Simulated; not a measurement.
# Collinear magnetic orders of Gd2BiO2, part 2 of 2

Does Gd2BiO2 prefer parallel or opposed moments?

Plane-wave spin-polarised DFT; first run at PBEsol with U = 6 eV on Gd f; each input names its own settings.

So far, largest site moment (μB): step 2 (run 1 (ferro ++)) 6.84; step 3 (run 2 (antiferro +−)) 6.85; step 4 (start 3: antiferro q=(1/2,1/2,1/2) +−−+) 6.85.

In doubt: couplings from runs with rigid moments are approximate, which bears on exchange couplings and what follows from them.

### Step 5. Order 4, typed as antiferro q=(0,1/2,0) +−+−

Level of this step: PBEsol with U = 6 eV on Gd f; plane-wave spin-polarised DFT, collinear, default PAW files, self-consistent single point.

A self-consistent run from these starting moments shows which magnetic state they lead to.

This order needs a doubled cell of 10 atoms.

This run holds the same structure in another cell (a 14.710 → 7.355 Å, b 13.630 → 14.710 Å, c 3.912 → 7.355 Å, α 90.0 → 149.2°, β 74.6 → 149.2°, γ 22.1 → 44.2°).

The input, input.yaml:

```yaml
crystal:
  lattice:
    - [-1.95599604, 1.95599604, 6.81515531]
    - [3.91199208, -3.91199208, 13.63031062]
    - [1.95599604, 1.95599604, -6.81515531]
  atoms:
    - { symbol: Gd, position: [0.66636983, 0.333184915, 0.0], spin: 7.0 }
    - { symbol: Gd, position: [0.66636983, 0.833184915, 0.0], spin: -7.0 }
    - { symbol: Gd, position: [0.33363017, 0.166815085, 0.0], spin: 7.0 }
    - { symbol: Gd, position: [0.33363017, 0.666815085, 0.0], spin: -7.0 }
    - { symbol: Bi, position: [0.0, 0.0, 0.0] }
    - { symbol: Bi, position: [0.0, 0.5, 0.0] }
    - { symbol: O, position: [0.75, 0.125, 0.5] }
    - { symbol: O, position: [0.75, 0.625, 0.5] }
    - { symbol: O, position: [0.25, 0.375, 0.5] }
    - { symbol: O, position: [0.25, 0.875, 0.5] }
magnetization:
  spin_polarized: true
kpoints:
  mp_grid: { grid: [10, 5, 10] }
hamiltonian:
  xc: pbesol
  hubbard:
    sites: [{ species: Gd, l: f, u_eff: 6.0 }]
    projectors: ortho-atomic
scf:
  occupations: { method: fermi_dirac, width: 0.05 }
  lower_state_search: "off"
checkpoint:
  write: ground.run
  compress: false
  write_wavefunctions: false
  write_every: 100000
```

The run is started by

```
$ dft run input.yaml --threads 4 --pin off --max-ram 8192MiB --backend cpu --events-out ev --progress --plain --runs-dir out
```

Numbers of over 12 decimals in the logs are rounded to 6 here.

What it wrote:

```text
[...]
Crystal: 10 atoms, lattice volume = 208.594 Å³
Basis set: ecut = 420 eV, 4075 PW (Γ), FFT grids on a1+a3, a2+2a3, a3
Bands: 93, of which v1, the nominal top of the filled ones, is band 63 counted from 1 (62 counted from 0)
Symmetry: 4 space group operations
[...]
k-points: 141 of 500
[...]
Starting moments: Σ|m| = 28 μB on 4 of 10 sites
[...]
Free energy (F): -63654.983853 eV
[...]
Internal energy: -63654.973129 eV  (E = F + TS)
E sigma→0 (E₀):  -63654.978491 eV
Entropy (-TS):   -0.010724 eV (-1.072 meV/atom)
Fermi energy:    12.310210 eV
[...]
Occupation matrices written to <dir>
[key lines of the parts left out:]
SCF converged after 15 iterations
Magnetization: 0.0000 μB (63.0000 up, 63.0000 down)
```

Wall time 1.9 min (4 threads of Arm Neoverse V1, shared host); peak memory 3.9 GiB.

The run ends antiferromagnetic, with moments up to 6.85 μB, 1.31 meV an atom below the first run in free energy.

### Step 6. Run 5 (antiferro q=(0,0,1/2) +−−+)

The cell is doubled to 10 atoms to hold this order.

This run holds the same structure in another cell (b 14.710 → 7.355 Å, c 7.355 → 14.710 Å).

input.yaml, the sections that differ from step 5:

```yaml
crystal:
  lattice:
    - [-1.95599604, 1.95599604, 6.81515531]
    - [1.95599604, -1.95599604, 6.81515531]
    - [3.91199208, 3.91199208, -13.63031062]
  atoms:
    - { symbol: Gd, position: [0.66636983, 0.66636983, 0.0], spin: 7.0 }
    - { symbol: Gd, position: [0.66636983, 0.66636983, 0.5], spin: -7.0 }
    - { symbol: Gd, position: [0.33363017, 0.33363017, 0.0], spin: -7.0 }
    - { symbol: Gd, position: [0.33363017, 0.33363017, 0.5], spin: 7.0 }
    - { symbol: Bi, position: [0.0, 0.0, 0.0] }
    - { symbol: Bi, position: [0.0, 0.0, 0.5] }
    - { symbol: O, position: [0.75, 0.25, 0.25] }
    - { symbol: O, position: [0.75, 0.25, 0.75] }
    - { symbol: O, position: [0.25, 0.75, 0.25] }
    - { symbol: O, position: [0.25, 0.75, 0.75] }
kpoints:
  mp_grid: { grid: [10, 10, 5] }
# magnetization, hamiltonian, scf, checkpoint: as in step 5
```

What it wrote:

```text
[...]
Crystal: 10 atoms, lattice volume = 208.594 Å³
Basis set: ecut = 420 eV, 4069 PW (Γ), FFT grids on a1+a2+a3, a2, −a1+a2
Bands: 93, of which v1, the nominal top of the filled ones, is band 63 counted from 1 (62 counted from 0)
Symmetry: 8 space group operations
[...]
k-points: 93 of 500
[...]
Starting moments: Σ|m| = 28 μB on 4 of 10 sites
[...]
Free energy (F): -63654.988474 eV
[...]
Internal energy: -63654.977730 eV  (E = F + TS)
E sigma→0 (E₀):  -63654.983102 eV
Entropy (-TS):   -0.010745 eV (-1.074 meV/atom)
Fermi energy:    12.306272 eV
[...]
Occupation matrices written to <dir>
[key lines of the parts left out:]
SCF converged after 15 iterations
Magnetization: 0.0000 μB (63.0000 up, 63.0000 down)
```

Elapsed: 72 s, on 4 threads; peak memory 2.8 GiB.

The run ends antiferromagnetic, with moments up to 6.85 μB, 1.77 meV an atom below the first run in free energy.

### Step 7. The states side by side

Lowest of the starts tried; no proof of the ground state. Ranking, by row:

| typed order | final state | order kept | energy over the lowest (meV an atom) | energy (meV a magnetic atom) | largest moment (μB) | net moment (μB a cell) | atoms |
| --- | --- | --- | --- | --- | --- | --- | --- |
| antiferro q=(0,0,1/2) +--+ | antiferromagnetic | yes | 0 | 0 | 6.847 | 0 | 10 |
| antiferro +- | antiferromagnetic | yes | 0.156 | 0.389 | 6.848 | 0 | 5 |
| antiferro q=(0,1/2,0) +-+- | antiferromagnetic | yes | 0.462 | 1.155 | 6.847 | 0 | 10 |
| antiferro q=(1/2,1/2,1/2) +--+ | antiferromagnetic | yes | 1.208 | 3.019 | 6.847 | 0 | 10 |
| ferro ++ | ferromagnetic | yes | 1.771 | 4.427 | 6.843 | 14.01 | 5 |

### Step 8. Do the couplings give these energies?

Couplings from a run on the lowest state (rigid moments), the nearest shells, then any above a tenth of the largest J:

| pair | distance (Å) | mean J (meV) | range within the shell (meV) |
| --- | --- | --- | --- |
| Gd–Gd | 3.58 | -0.336 | 0 |
| Gd–Gd | 3.91 | -0.200 | 0 |
| Gd–Gd | 4.54 | -0.101 | 0 |
| Gd–Gd | 5.53 | 0.0164 | 0 |
| Gd–Gd | 5.99 | 0.0173 | 0 |
| Gd–Gd | 6.59 | -0.00175 | 0 |
| Gd–Gd | 7.15 | -0.167 | 0 |
| Gd–Gd | 7.36 | 0.00518 | 0 |

With E = −Σ J e·e over ordered pairs, summed pair by pair out to 10.65 Å, the orders cost (meV a magnetic atom):

| typed order | self-consistent | from the couplings |
| --- | --- | --- |
| antiferro q=(0,0,1/2) +--+ | 0.0 | 0.0 |
| antiferro +- | 0.4 | 0.4 |
| antiferro q=(0,1/2,0) +-+- | 1.2 | 1.3 |
| antiferro q=(1/2,1/2,1/2) +--+ | 3.0 | 3.1 |
| ferro ++ | 4.4 | 4.6 |

### Step 9. Results

```json
{"lowest state found": "antiferromagnetic (typed antiferro q=(0,0,1/2) +−−+)", "largest site moment in that state": "6.85 μB", "net moment a cell in that state": "0 μB", "next state": "antiferromagnetic, 0.389 meV a magnetic atom higher"}
```

In words: Of the runs that finished, the antiferromagnetic state from the start «antiferro q=(0,0,1/2) +−−+» lies lowest, with moments up to 6.85 μB, 0.39 meV a magnetic atom below the next, another antiferromagnetic state. The two lowest states lie so close that the mesh, the functional or spin–orbit coupling could swap them. The moments on Gd change by no more than 1 % between the orders, so they keep their size. The couplings rank the orders as the self-consistent runs do; the largest miss is 0.124 meV, on an order at 3.02 meV.

What this leaves open: Only free energies at a smearing of 0.05 eV are compared; with states at the Fermi level the differences shift at zero width. Only 5 distinct end states were reached, which is no proof of the ground state: further patterns and wavevectors are not in the ranking. The cell is a computed entry of a database, at its computed volume; whether it is the phase that this substance takes at low temperature was not checked, so the results belong to this structure alone. The program's own search for lower states was off in the run that this rests on. The 4f shell is half filled, so it carries no orbital moment to first order.

[Logs and program files are shortened in this print: banners, set-up blocks, solver, clock and traceback lines can be left out without a mark of their own.]

[Logs are printed without paths, hosts, clocks, repeated set-up lines and the standing remarks that a program may print on its own settings, such as how far it seeks lower states.]

[Hosts, paths, dates, database ids (printed as entryN), source tags and the programs' standing remarks are cut or masked in the printed files.]

[Where a cell is said to come from a database of computed structures, the database is the Materials Project.]
